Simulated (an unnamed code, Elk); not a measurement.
## Energy-loss spectra of InF (model structure) at finite momentum

What would EELS show for InF (model structure) at finite q? The cell was made here by substitution or stacking, whether or not such a phase is known. It was built so: All Cl replaced by F and Tl replaced by In in the Pm-3m structure of TlCl. The cell is first relaxed with the unnamed code.

Program: Elk 11.2.3 (patched build). Level of theory: DFT, PBE, all-electron APW+lo, Dirac cores, scalar-relativistic bands, RPA, finite momentum transfer. Results are calculated unless marked as measured.

### Step 1. The structure

It takes space group Pm-3m (No. 221, cubic). The conventional cell has a = 3.163 Å, b = 3.163 Å, c = 3.163 Å, α = 90.00°, β = 90.00°, γ = 90.00°. In has 8 F at 2.74 Å nearest. Nearest to F lie 8 In at 2.74 Å. All Cl replaced by F and Tl replaced by In in the Pm-3m structure of TlCl. Farther neighbours and most contacts between anions are not listed.

### Step 2. Relaxation

The structure was built or cut out here, so it is relaxed before any spectrum is computed.

This step: DFT, PBE, plane-wave PAW, default files, scalar-relativistic, relaxation (unnamed code).

input.yaml reads:

```yaml
crystal:
  lattice:
    - [3.16343806, 0.0, 0.0]
    - [0.0, 3.16343806, 0.0]
    - [0.0, 0.0, 3.16343806]
  atoms:
    - { symbol: In, position: [0.0, 0.0, 0.0] }
    - { symbol: F, position: [0.5, 0.5, 0.5] }
kpoints:
  mp_grid: { grid: [7, 7, 7] }
scf:
  occupations: { method: fermi_dirac, width: 0.05 }
hamiltonian:
  xc: pbe
output:
  forces: true
  stress: true
relax:
  f_tol: 0.02
  max_steps: 50
  cell: {}
```

Command:

```
dft run input.yaml --threads 2 --pin off --max-ram 5120MiB --backend cpu --events-out ev --progress --plain --runs-dir out
```

Numbers of over 12 decimals in the logs are rounded to 6 here.

What it wrote:

```text
Engine: dft, x86_64-unknown-linux-gnu
Pseudopotentials: kind: paw
Pseudopotential: In, paw, valence charge 13, recommended cutoff 420 eV (normal), In.paw
Pseudopotential: F, paw, valence charge 7, recommended cutoff 420 eV (normal), F.paw
Functional definition: PBE
  parameter kappa = 0.804
  parameter beta = 0.066725
  exchange = pbe_x(kappa = kappa, mu = beta*pi^2/3)
[...]
P = ⅓ Tr σ = -0.0066 GPa (-0.066 kbar)
--- Relaxed structure (6 steps of the walk, 6 accepted, 2 SCFs on fresh bases) ---
  F+E_penalty+E_count = -6406.35654669 eV   max|allowed force component| = 1.387e-29 eV/Å   (the final SCF, on the basis selected at the relaxed cell)
  cell:  # Å, volume = 38.1162 Å³
    - [3.365400, 0, 0]
    - [0, 3.365400, 0]
    - [0, 0, 3.365400]
  atoms:
    - { symbol: In, position: [0, 0, 0] }
    - { symbol: F, position: [0.500000, 0.500000, 0.500000] }
[key lines of the parts left out:]
SCF converged after 6 iterations
Free energy (F): -6406.356547 eV
Fermi energy:    7.307435 eV
```

Wall time 3.5 s (2 threads of Intel Xeon Platinum 8488C (Sapphire Rapids), shared host); peak memory 0.35 GiB; 5.3 s of CPU time.

The steps of the relaxation:

```tsv
step	energy less that of the first step (eV)	largest force component (eV/Å)	pressure (GPa)	volume (Å³)
1	0.0000	0.0000	11.49	31.66
2	-0.1539	0.0000	0.59	36.52
3	-0.1538	0.0000	0.09	36.82
4	-0.1537	0.0000	0.00	36.88
5*	-0.1870	0.0000	1.39	36.88
6	-0.1894	0.0000	0.37	37.74
7	-0.1886	0.0000	-0.03	38.12
8*	-0.1921	0.0000	-0.01	38.12
```

Relaxation steps marked * repeat the geometry before them on a plane-wave basis chosen anew for their cell, so energy and pressure can jump there.

Forces are held to the 48 operations that the run works with; a distortion that breaks them can't arise in this run.

```tsv
conventional cell, symmetrised	before	after	change
a (Å)	3.163	3.365	+6.4 %
b (Å)	3.163	3.365	+6.4 %
c (Å)	3.163	3.365	+6.4 %
volume (Å³/atom)	15.83	19.06	+20.4 %
```

Final coordinates:

```
In F
1.0
     3.36540    0.00000    0.00000
     0.00000    3.36540    0.00000
     0.00000    0.00000    3.36540
In F
1 1
Cartesian
  0.0000 0.0000 0.0000
  1.6827 1.6827 1.6827
```

The relaxation ends with a pressure of -0.01 GPa.

### Step 3. Ground state

First the ground state: is it a metal or has it a gap?

This step: DFT, PBE, all-electron APW+lo, Dirac cores, scalar-relativistic bands, ground state (Elk 11.2.3 (patched build)).

elk.in reads:

```
tasks
  0
  120

xctype
  20

nempty
  14

lorbcnd
  .true.

rgkmax
  7.0

swidth
  0.0018375

maxscl
  100

epsengy
  1e-05

sppath
  './'

avec
  6.359683738378 0.000000000000 0.000000000000
  0.000000000000 6.359683738378 0.000000000000
  0.000000000000 0.000000000000 6.359683738378

atoms
  2
  'In.in'
  1
  1.000000000000 1.000000000000 0.000000000000   0.000 0.000 0.000
  'F.in'
  1
  0.500000000000 0.500000000000 0.500000000000   0.000 0.000 0.000

ngridk
  7 7 7

vkloff
  0.0500 0.1500 0.2500
```

Command:

```
OMP_NUM_THREADS=2 elk
```

What it wrote:

```text
┌─────────────────────────┐
│ Elk code version 11.2.3 │
└─────────────────────────┘

All units are atomic (Hartree, Bohr, etc.)

┌─────────────────────────────────────────────────┐
│ Ground-state run starting from atomic densities │
└─────────────────────────────────────────────────┘

Lattice vectors :
   6.359683738       0.000000000       0.000000000
   0.000000000       6.359683738       0.000000000
   0.000000000       0.000000000       6.359683738

Reciprocal lattice vectors :
  0.9879713466       0.000000000       0.000000000
[...]
interstitial                :    1.925707031
 muffin-tins (core leakage)
  species : 1 (In)
   atom 1                    :    47.15769738     (  0.1268692031E-03)
  species : 2 (F)
   atom 1                    :    8.916595588     ( -0.2954233702E-06)
 total in muffin-tins        :    56.07429297
 total calculated charge     :    57.99987420
 total charge                :    58.00000000
 error                       :   0.1258041345E-03

┌──────────────────────────────┐
│ Self-consistent loop stopped │
└──────────────────────────────┘

Warning : core states of species 1 leak from the muffin-tin :   0.1268692031E-03

Wrote STATE.OUT
[key lines of the parts left out:]
total energy                :     -5983.1729557867
```

Read-outs, printed or worked out from the files:

* total energy: -5983 Ha
* Fermi energy: 3.209 eV
* DOS at the Fermi level: 0.03967 states/eV/cell

There are states at the Fermi level within the smearing, so the occupations stay smeared.

### Step 4. Loss at finite momentum

The inverse dielectric function at finite momentum is what electrons and inelastic X-rays measure.

This step: DFT, PBE, all-electron APW+lo, Dirac cores, scalar-relativistic bands, RPA, finite momentum transfer (Elk 11.2.3 (patched build)).

elk.in, as its differences from that of step 3:

```diff
@@ -1,4 +1,12 @@
 tasks
-  0
-  120
+  320
+
+fxctype
+  1
+
+gmaxrf
+  2
+
+vecql
+  0.000000000000 0.000000000000 0.285714285714
 
@@ -17,9 +25,7 @@
 swidth
-  0.0018375
+  0.0073499
 
-maxscl
-  100
-
-epsengy
-  1e-05
+wplot
+  400 100 0
+  0.0 1.10248
```

Command:

```
OMP_NUM_THREADS=2 elk
```

What it wrote:

```text
┌─────────────────────────────────┐
│ Elk code version 11.2.3 started │
└─────────────────────────────────┘

Info(readinput): the functional depends on the density's gradient
 muffin-tin radial points multiplied by    2.00000
 (not where nrmtscf is given)

┌────────────────────┐
│ Current task : 320 │
└────────────────────┘

Info(tddftlr):
 Dielectric tensor written to EPSILON_TDDFT.OUT
 Inverse written to EPSINV_TDDFT.OUT
 q-vector (lattice coordinates) :
   0.000000000       0.000000000      0.2857142857
 q-vector length :   0.2822775276

┌──────────────────┐
│ Elk code stopped │
└──────────────────┘
```

This step gave:

* centre of weight of the strongest loss peak in the window: 11.36 eV

|q| = 0.53 Å⁻¹. The momentum lies along (0.00, 0.00, 1.00); sum at mesh points, not converged in k. Loss function −Im 1/ε(q,E), q = 0.53 Å⁻¹ against energy loss; read off at these points:

```tsv
energy loss (eV)	loss function −Im 1/ε(q,E), q = 0.53 Å⁻¹
1.0	0.00326
2.0	0.0119
3.0	0.0265
4.0	0.0766
5.0	0.160
6.0	0.229
7.0	0.314
8.0	0.409
9.0	0.553
10.0	0.551
11.0	1.62
12.0	0.981
12.8	0.960
13.0	0.685
14.0	0.383
15.0	0.436
16.0	0.464
17.0	0.720
17.2	0.756
18.0	0.748
19.0	0.540
20.0	0.573
21.0	0.459
22.0	0.466
22.5	0.622
23.0	0.484
24.0	0.317
25.0	0.287
26.0	0.389
27.0	0.385
28.0	0.317
29.0	0.388
```

The most distinct maxima of the loss function −Im 1/ε(q,E), q = 0.53 Å⁻¹ lie at 11.0, 12.8, 17.2 and 22.5 eV, the highest at 11.0 eV.

### Step 5. What came out

| Quantity | Value |
| --- | --- |
| centre of weight of the strongest loss peak in the window (loss at finite momentum, q = 0.53 per Å) | 11.4 eV |

In words: At q = 0.53 Å⁻¹ the loss function has distinct maxima near 11.0 eV, 12.7 eV, 17.2 eV and 22.5 eV. Heights and fine structure depend on the k-mesh and the broadening typed. The window ends at 30 eV, and stronger loss can lie above it. Besides steps told in other documents, this task had 1 run with a known fault of program or setting; those not told in a step above aren't shown.

[Machine, clock and banner lines and Python warnings are left out of the logs.]

[Logs are printed without paths, hosts, clocks, repeated set-up lines and the standing remarks that a program may print on its own settings, such as how far it seeks lower states.]

[Hosts, paths, dates, database ids (printed as entryN), source tags and the programs' standing remarks are cut or masked in the printed files.]
